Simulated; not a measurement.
# Charge state −1 of Sr_Sc in Sc2Si2O7 (C2/m)

Wanted: the geometry of Sr_Sc at charge −1 in Sc2Si2O7 (C2/m), and the states that it brings. We take a cell of 88 host atoms with 1 Sc taken out and 1 Sr put in.

Method: plane-wave PAW DFT, PBEsol; relaxation and single points of a defect supercell at fixed charge in a uniform background.

This is a report of a sequence of runs, with most program output left out.

## 1. Starting point

The cell holds 88 atoms: 15 Sc, 16 Si, 56 O and 1 Sr. Cell: a = 10.679 Å, b = 10.679 Å, c = 9.390 Å, α = 97.6°, β = 97.6°, γ = 105.3°. It derives from Sc2Si2O7 (space group C2/m). Nearest the centre at fractional (0.655, 0.345, 0.500): Sr56 at 0.00 Å, O5 at 2.07 Å, O83 at 2.07 Å, O65 at 2.09 Å, O55 at 2.09 Å, O52 at 2.17 Å, O62 at 2.17 Å, Sc57 at 3.23 Å. The cell carries charge −1.

The host's dielectric constants go in as inputs: principal values (3.42, 3.63, 3.74) for the electrons alone, principal values (9.15, 10.01, 12.25) with the ions, computed on the host (DFPT, PBEsol).

The cell's shortest repeat is 9.4 Å.

## 2. Relaxation, PBEsol

Random displacements of about 0.08 Å break the site symmetry at the start, so that the relaxation can reach a distorted minimum if there is one. Forces are taken at the zone centre alone. The cell holds 1 electron more than the neutral one, with a uniform background that keeps it neutral on the whole.

The input, qm1.relax/input.yaml:

```yaml
crystal:
  lattice:
    - [6.47940647, -8.4892219, -0.00147621]
    - [6.47940647, 8.4892219, -0.00147621]
    - [-2.05694992, 0.0, 9.16228642]
  atoms:
    - { symbol: Sc, position: [0.15477578, 0.34522422, 0.0] }
    - { symbol: Sc, position: [0.34522422, 0.15477578, 0.0] }
    - { symbol: Si, position: [0.11304912, 0.11304912, 0.20363986] }
    - { symbol: Si, position: [0.38695088, 0.38695088, 0.29636014] }
    - { symbol: O, position: [0.46119842, 0.30237877, 0.39406996] }
    - { symbol: O, position: [0.19762123, 0.03880158, 0.10593004] }
    - { symbol: O, position: [0.03880158, 0.19762123, 0.10593004] }
    - { symbol: O, position: [0.30237877, 0.46119842, 0.39406996] }
    - { symbol: O, position: [0.0, 0.0, 0.25] }
    - { symbol: O, position: [0.30154538, 0.30154538, 0.13928552] }
    - { symbol: O, position: [0.19845462, 0.19845462, 0.36071448] }
    - { symbol: Sc, position: [0.15477578, 0.34522422, 0.5] }
    - { symbol: Sc, position: [0.34522422, 0.15477578, 0.5] }
    - { symbol: Si, position: [0.11304912, 0.11304912, 0.70363986] }
    - { symbol: Si, position: [0.38695088, 0.38695088, 0.79636014] }
    - { symbol: O, position: [0.46119842, 0.30237877, 0.89406996] }
    - { symbol: O, position: [0.19762123, 0.03880158, 0.60593004] }
    - { symbol: O, position: [0.03880158, 0.19762123, 0.60593004] }
    - { symbol: O, position: [0.30237877, 0.46119842, 0.89406996] }
    - { symbol: O, position: [0.0, 0.0, 0.75] }
    - { symbol: O, position: [0.30154538, 0.30154538, 0.63928552] }
    - { symbol: O, position: [0.19845462, 0.19845462, 0.86071448] }
    - { symbol: Sc, position: [0.15477578, 0.84522422, 0.0] }
    - { symbol: Sc, position: [0.34522422, 0.65477578, 0.0] }
    - { symbol: Si, position: [0.11304912, 0.61304912, 0.20363986] }
    - { symbol: Si, position: [0.38695088, 0.88695088, 0.29636014] }
    - { symbol: O, position: [0.46119842, 0.80237877, 0.39406996] }
    - { symbol: O, position: [0.19762123, 0.53880158, 0.10593004] }
    - { symbol: O, position: [0.03880158, 0.69762123, 0.10593004] }
    - { symbol: O, position: [0.30237877, 0.96119842, 0.39406996] }
    - { symbol: O, position: [0.0, 0.5, 0.25] }
    - { symbol: O, position: [0.30154538, 0.80154538, 0.13928552] }
    - { symbol: O, position: [0.19845462, 0.69845462, 0.36071448] }
    - { symbol: Sc, position: [0.15477578, 0.84522422, 0.5] }
    - { symbol: Sc, position: [0.34522422, 0.65477578, 0.5] }
    - { symbol: Si, position: [0.11304912, 0.61304912, 0.70363986] }
    - { symbol: Si, position: [0.38695088, 0.88695088, 0.79636014] }
    - { symbol: O, position: [0.46119842, 0.80237877, 0.89406996] }
    - { symbol: O, position: [0.19762123, 0.53880158, 0.60593004] }
    - { symbol: O, position: [0.03880158, 0.69762123, 0.60593004] }
    - { symbol: O, position: [0.30237877, 0.96119842, 0.89406996] }
    - { symbol: O, position: [0.0, 0.5, 0.75] }
    - { symbol: O, position: [0.30154538, 0.80154538, 0.63928552] }
    - { symbol: O, position: [0.19845462, 0.69845462, 0.86071448] }
    - { symbol: Sc, position: [0.65477578, 0.34522422, 0.0] }
    - { symbol: Sc, position: [0.84522422, 0.15477578, 0.0] }
    - { symbol: Si, position: [0.61304912, 0.11304912, 0.20363986] }
    - { symbol: Si, position: [0.88695088, 0.38695088, 0.29636014] }
    - { symbol: O, position: [0.96119842, 0.30237877, 0.39406996] }
    - { symbol: O, position: [0.69762123, 0.03880158, 0.10593004] }
    - { symbol: O, position: [0.53880158, 0.19762123, 0.10593004] }
    - { symbol: O, position: [0.80237877, 0.46119842, 0.39406996] }
    - { symbol: O, position: [0.5, 0.0, 0.25] }
    - { symbol: O, position: [0.80154538, 0.30154538, 0.13928552] }
    - { symbol: O, position: [0.69845462, 0.19845462, 0.36071448] }
    - { symbol: Sr, position: [0.65477578, 0.34522422, 0.5] }
    - { symbol: Sc, position: [0.84522422, 0.15477578, 0.5] }
    - { symbol: Si, position: [0.61304912, 0.11304912, 0.70363986] }
    - { symbol: Si, position: [0.88695088, 0.38695088, 0.79636014] }
    - { symbol: O, position: [0.96119842, 0.30237877, 0.89406996] }
    - { symbol: O, position: [0.69762123, 0.03880158, 0.60593004] }
    - { symbol: O, position: [0.53880158, 0.19762123, 0.60593004] }
    - { symbol: O, position: [0.80237877, 0.46119842, 0.89406996] }
    - { symbol: O, position: [0.5, 0.0, 0.75] }
    - { symbol: O, position: [0.80154538, 0.30154538, 0.63928552] }
    - { symbol: O, position: [0.69845462, 0.19845462, 0.86071448] }
    - { symbol: Sc, position: [0.65477578, 0.84522422, 0.0] }
    - { symbol: Sc, position: [0.84522422, 0.65477578, 0.0] }
    - { symbol: Si, position: [0.61304912, 0.61304912, 0.20363986] }
    - { symbol: Si, position: [0.88695088, 0.88695088, 0.29636014] }
    - { symbol: O, position: [0.96119842, 0.80237877, 0.39406996] }
    - { symbol: O, position: [0.69762123, 0.53880158, 0.10593004] }
    - { symbol: O, position: [0.53880158, 0.69762123, 0.10593004] }
    - { symbol: O, position: [0.80237877, 0.96119842, 0.39406996] }
    - { symbol: O, position: [0.5, 0.5, 0.25] }
    - { symbol: O, position: [0.80154538, 0.80154538, 0.13928552] }
    - { symbol: O, position: [0.69845462, 0.69845462, 0.36071448] }
    - { symbol: Sc, position: [0.65477578, 0.84522422, 0.5] }
    - { symbol: Sc, position: [0.84522422, 0.65477578, 0.5] }
    - { symbol: Si, position: [0.61304912, 0.61304912, 0.70363986] }
    - { symbol: Si, position: [0.88695088, 0.88695088, 0.79636014] }
    - { symbol: O, position: [0.96119842, 0.80237877, 0.89406996] }
    - { symbol: O, position: [0.69762123, 0.53880158, 0.60593004] }
    - { symbol: O, position: [0.53880158, 0.69762123, 0.60593004] }
    - { symbol: O, position: [0.80237877, 0.96119842, 0.89406996] }
    - { symbol: O, position: [0.5, 0.5, 0.75] }
    - { symbol: O, position: [0.80154538, 0.80154538, 0.63928552] }
    - { symbol: O, position: [0.69845462, 0.69845462, 0.86071448] }
  host:
    repeats: [2, 2, 2]
    atoms:
      - { symbol: Sc, position: [0.30955155, 0.69044845, 0.0] }
      - { symbol: Sc, position: [0.69044845, 0.30955155, 0.0] }
      # ... 9 more atoms of the perfect host
total_charge: -1
basis:
  ecutwfc: 420
  xc_grid: 2
hamiltonian:
  xc: pbesol
kpoints:
  mp_grid: { grid: [1, 1, 1] }
scf:
  occupations: { method: fixed }
  max_iter: 60
output:
  forces: true
  charged_corrections:
    epsilon: [[3.73, 0.0, 0.05], [0.0, 3.63, 0.0], [0.05, 0.0, 3.43]]
    static_epsilon: [[12.14, 0.0, -0.56], [0.0, 10.01, 0.0], [-0.56, 0.0, 9.26]]
    defect_position: [0.654838, 0.345162, 0.5]
relax:
  f_tol: 0.02
  max_steps: 80
  random_displacement: { amplitude: 0.08, seed: 6617 }
checkpoint:
  write: "../qm1.relax.run"
  compress: false
  write_wavefunctions: true
  write_every: 100000
```

The run is started by

```sh
$ dft run input.yaml --threads 4 --pin off --max-ram 6594MiB --backend cpu --events-out ev --progress --plain --runs-dir out
```

The job ended after 55 s (4 threads of Arm Neoverse V2, shared host; peak memory 1.5 GiB).

Step by step:

| step | energy less that of the first step (eV) | largest force component (eV/Å) |
| --- | --- | --- |
| 1 | 0.0000 | 5.5618 |
| 2 | -5.1935 | 3.2673 |
| 3 | -7.6300 | 0.6216 |
| 4 | -7.9587 | 0.3542 |
| 5 | -8.0398 | 0.3744 |
| 6 | -8.0601 | 0.0581 |
| 7 | -8.0618 | 0.0166 |

The atoms that moved most (Å, from the sites as typed, ahead of the random displacement, the mean shift of all atoms taken out):

| atom | dx | dy | dz | length |
| --- | --- | --- | --- | --- |
| O5 | -0.364 | 0.028 | -0.202 | 0.417 |
| O83 | 0.363 | 0.029 | 0.202 | 0.417 |
| O62 | -0.303 | 0.009 | 0.069 | 0.311 |
| O52 | 0.302 | 0.011 | -0.069 | 0.310 |
| O64 | -0.016 | -0.247 | 0.168 | 0.299 |
| O31 | 0.016 | -0.243 | -0.168 | 0.296 |
| O75 | -0.028 | -0.212 | 0.183 | 0.281 |
| O86 | 0.028 | -0.206 | -0.182 | 0.276 |

The largest force component ends at 0.0166 eV/Å, within the tolerance of 0.02 eV/Å. The energy fell by 8.06 eV, counted from the randomly displaced start.

Neighbours of Sr56 at the end:

| atom | distance (Å) |
| --- | --- |
| O5 | 2.314 |
| O83 | 2.315 |
| O55 | 2.374 |
| O65 | 2.375 |
| O52 | 2.506 |
| O62 | 2.507 |
| O75 | 3.078 |
| O86 | 3.082 |

## 3. Single point on the relaxed structure

Defect states can disperse in a cell of this size, so the energy is taken again at a 2×2×2 shifted mesh, on the relaxed structure. This run also reports how far each state near the gap is spread.

The sampling is now a 2×2×2 shifted mesh.

The input, qm1.point/input.yaml:

```yaml
crystal:
  checkpoint: "../qm1.relax.run"
  host: checkpoint
total_charge: -1
basis:
  ecutwfc: 420
  xc_grid: 2
hamiltonian:
  xc: pbesol
kpoints:
  mp_grid: { grid: [2, 2, 2], shift: [0.5, 0.5, 0.5] }
scf:
  occupations: { method: fermi_dirac, width: 0.01 }
  max_iter: 60
output:
  forces: true
  eigenvalues: true
  charged_corrections:
    epsilon: [[3.73, 0.0, 0.05], [0.0, 3.63, 0.0], [0.05, 0.0, 3.43]]
    static_epsilon: [[12.14, 0.0, -0.56], [0.0, 10.01, 0.0], [-0.56, 0.0, 9.26]]
    defect_position: [0.654838, 0.345162, 0.5]
  eigenstates: { localisation: true }
  populations: true
  band_densities: [{ bands: [v1, v1] }, { bands: [c1, c1] }]
  write_density: true
  write_potential: true
  volumetric_format: npy
checkpoint:
  read: "../qm1.relax.run"
  write: "../qm1.point.run"
  compress: false
  write_wavefunctions: false
  write_every: 100000
```

Elapsed: 2.1 min, on 4 threads; peak memory 4 GiB; 8.1 min of CPU time.

Under PBEsol at a 2×2×2 shifted mesh the largest force component on this structure is 0.03 eV/Å.

States next to the filling edge at the first k-point, on the run's own zero (eigenstates.tsv). The participation number counts the atoms that a state is spread over, of 88; bands count from 0.

| spin | band | energy (eV) | occupation | participation | largest share on | share |
| --- | --- | --- | --- | --- | --- | --- |
| both | 282 | 6.019 | 2.00 | 25.2 | O43 | 0.08 |
| both | 283 | 6.062 | 2.00 | 31.2 | O33 | 0.07 |
| both | 284 | 6.108 | 2.00 | 22.5 | O11 | 0.10 |
| both | 285 | 6.176 | 2.00 | 13.2 | O55 | 0.16 |
| both | 286 | 6.271 | 2.00 | 18.7 | O65 | 0.10 |
| both | 287 | 6.293 | 2.00 | 21.0 | O55 | 0.08 |
| both | 288 | 10.810 | 0.00 | 15.6 | Sc23 | 0.16 |
| both | 289 | 10.919 | 0.00 | 10.7 | Sc35 | 0.23 |
| both | 290 | 10.977 | 0.00 | 12.5 | Sc68 | 0.15 |
| both | 291 | 11.053 | 0.00 | 14.6 | Sc23 | 0.17 |
| both | 292 | 11.150 | 0.00 | 13.3 | Sc35 | 0.18 |

Under PBEsol at the first k-point of a 2×2×2 shifted mesh, the highest filled state is spread over 21 of 88 atoms, and the lowest empty one, 4.52 eV above it, is spread over 16 of 88 atoms.

Löwdin populations of the atoms near the centre, and their excess over far atoms of the same element, which can also hold differences between inequivalent host sites (the log counts sites from 0):

| atom | distance from the centre (Å) | electrons | excess |
| --- | --- | --- | --- |
| Sr56 | 0.23 | 8.199 | - |
| O55 | 2.19 | 6.837 | 0.074 |
| O65 | 2.20 | 6.837 | 0.074 |
| O83 | 2.43 | 6.854 | 0.092 |
| O5 | 2.43 | 6.854 | 0.092 |
| O52 | 2.47 | 6.831 | 0.069 |
| O62 | 2.48 | 6.831 | 0.069 |
| Sc57 | 3.17 | 9.751 | 0.024 |

Smooth density of the highest filled band in the ac plane at fractional y = 0.345, through the centre, with atoms of Sc and Si and O and Sr within 0.45 Å of it.

Values in units of 1e-2 Å⁻³, 13 rows by 16 columns, each cell a mean:
```
0.3 0.0 0.1 0.0 0.0 0.0 0.1 0.2 0.1 0.0 0.1 0.0 0.0 0.0 0.2 1.2
0.1 0.0 0.0 0.0 0.0 0.0 0.1 0.2 0.2 0.0 0.0 0.0 0.0 0.0 0.1 0.4
0.1 0.0 0.0 0.0 0.0 0.0 0.0 0.0 0.0 0.0 0.0 0.0 0.1 0.2 0.0 0.1
0.0 0.0 0.0 0.0 0.1 0.0 0.0 0.0 0.0 0.0 0.0 0.0 0.2 0.5 0.2 0.0
0.0 0.0 0.0 0.0 0.1 0.5 0.1 0.0 0.0 0.0 0.0 0.1 1.8 8.0 1.3 0.0
0.0 0.0 0.0 0.1 0.1 0.2 0.0 0.0 0.0 0.0 0.3 0.3 0.9 2.2 0.4 0.0
0.1 0.0 0.1 0.1 0.0 0.0 0.0 0.2 0.1 0.7 0.5 0.2 0.1 0.1 0.1 0.5
0.7 0.2 0.0 0.1 0.0 0.1 0.2 1.5 1.1 0.3 0.4 0.0 0.0 0.0 0.6 1.6
0.5 0.1 0.0 0.0 0.0 0.2 0.3 1.0 0.7 0.1 0.0 0.0 0.0 0.0 0.1 0.4
0.0 0.0 0.0 0.0 0.0 0.0 0.0 0.1 0.1 0.0 0.0 0.0 0.1 0.1 0.0 0.1
0.0 0.0 0.0 0.0 0.0 0.1 0.0 0.0 0.0 0.0 0.0 0.1 0.4 1.2 0.3 0.0
0.0 0.0 0.0 0.0 0.2 0.2 0.0 0.0 0.0 0.0 0.0 0.0 1.0 3.7 0.5 0.0
0.1 0.0 0.1 0.0 0.0 0.0 0.0 0.0 0.0 0.0 0.1 0.1 0.3 0.4 0.1 0.1
```
Columns run along a (10.7 Å), rows up along c (9.4 Å). Atoms in or near the plane, at fractional coordinates: Sc at (0.15, 0.99), Si at (0.38, 0.29), O at (0.30, 0.13), Sc at (0.15, 0.50), Si at (0.39, 0.79), O at (0.46, 0.89), O at (0.30, 0.64), Sc at (0.66, 0.00), O at (0.96, 0.40), O at (0.80, 0.14), Sr at (0.64, 0.50), Si at (0.89, 0.80), O at (0.96, 0.90).

Smooth density of the lowest empty band in the ac plane at fractional y = 0.345, through the centre, with atoms of Sc and Si and O and Sr within 0.45 Å of it.

Ten steps, logarithmic in the rise over the least value, from '_' (0.00 × 1e-2 Å⁻³) to '@' (8.21 × 1e-2 Å⁻³), each cell a mean:
```
__::==##@@@@**==::......______..::==**@@%%**==--::........__
____::##@@%%--................____::**%%##::................
__..==**##**--..__........________--++**++::____......______
__..--==++==::____......__________::--==--::________________
__..::----::..____....____________..::::::..________________
____..::::....____....______________......__________________
____..........____....______________________________________
______..::::::..__....______________________________________
______..--==--..____________________________________________
______::++**==..____________________________________________
__..::--**##==..____________________________________________
__::==**####++--::..________________________________________
__..--++##**==--::..________________________________________
____..++##==........____________________________________....
____::==++--..____________________________________..________
____..::--::..____....__________________________......______
____........______....__________________________..::..______
______......____..::--..______________..______..::--::______
______..::::..__..--==::____________........__..----::______
____..::------....==--..____________..::----....::::..______
____..--++++++--::::..____________..::==++==--::::..________
____..==##%%**==--::..______________--**%%**--::::..________
____..==@@@@**..________________..::==%%@@**..______________
__::++##@@@@##==::..__________..--++##@@@@##++--......______
```
Columns run along a (10.7 Å), rows up along c (9.4 Å). Atoms in or near the plane, at fractional coordinates: Sc at (0.15, 0.99), Si at (0.38, 0.29), O at (0.30, 0.13), Sc at (0.15, 0.50), Si at (0.39, 0.79), O at (0.46, 0.89), O at (0.30, 0.64), Sc at (0.66, 0.00), O at (0.96, 0.40), O at (0.80, 0.14), Sr at (0.64, 0.50), Si at (0.89, 0.80), O at (0.96, 0.90).

(Part 1 of 2 ends here.)

[Logs are printed without paths, hosts, clocks, repeated set-up lines and the standing remarks that a program may print on its own settings, such as how far it seeks lower states.]

[Hosts, paths, dates, database ids (printed as entryN), source tags and the programs' standing remarks are cut or masked in the printed files.]

[A defect's name tells the site on which it was built; relaxed atoms can leave that site.]

[For some hosts the program warned that the k-mesh of the response run may be too coarse for force constants and the static dielectric constant; such warnings are not shown here.]
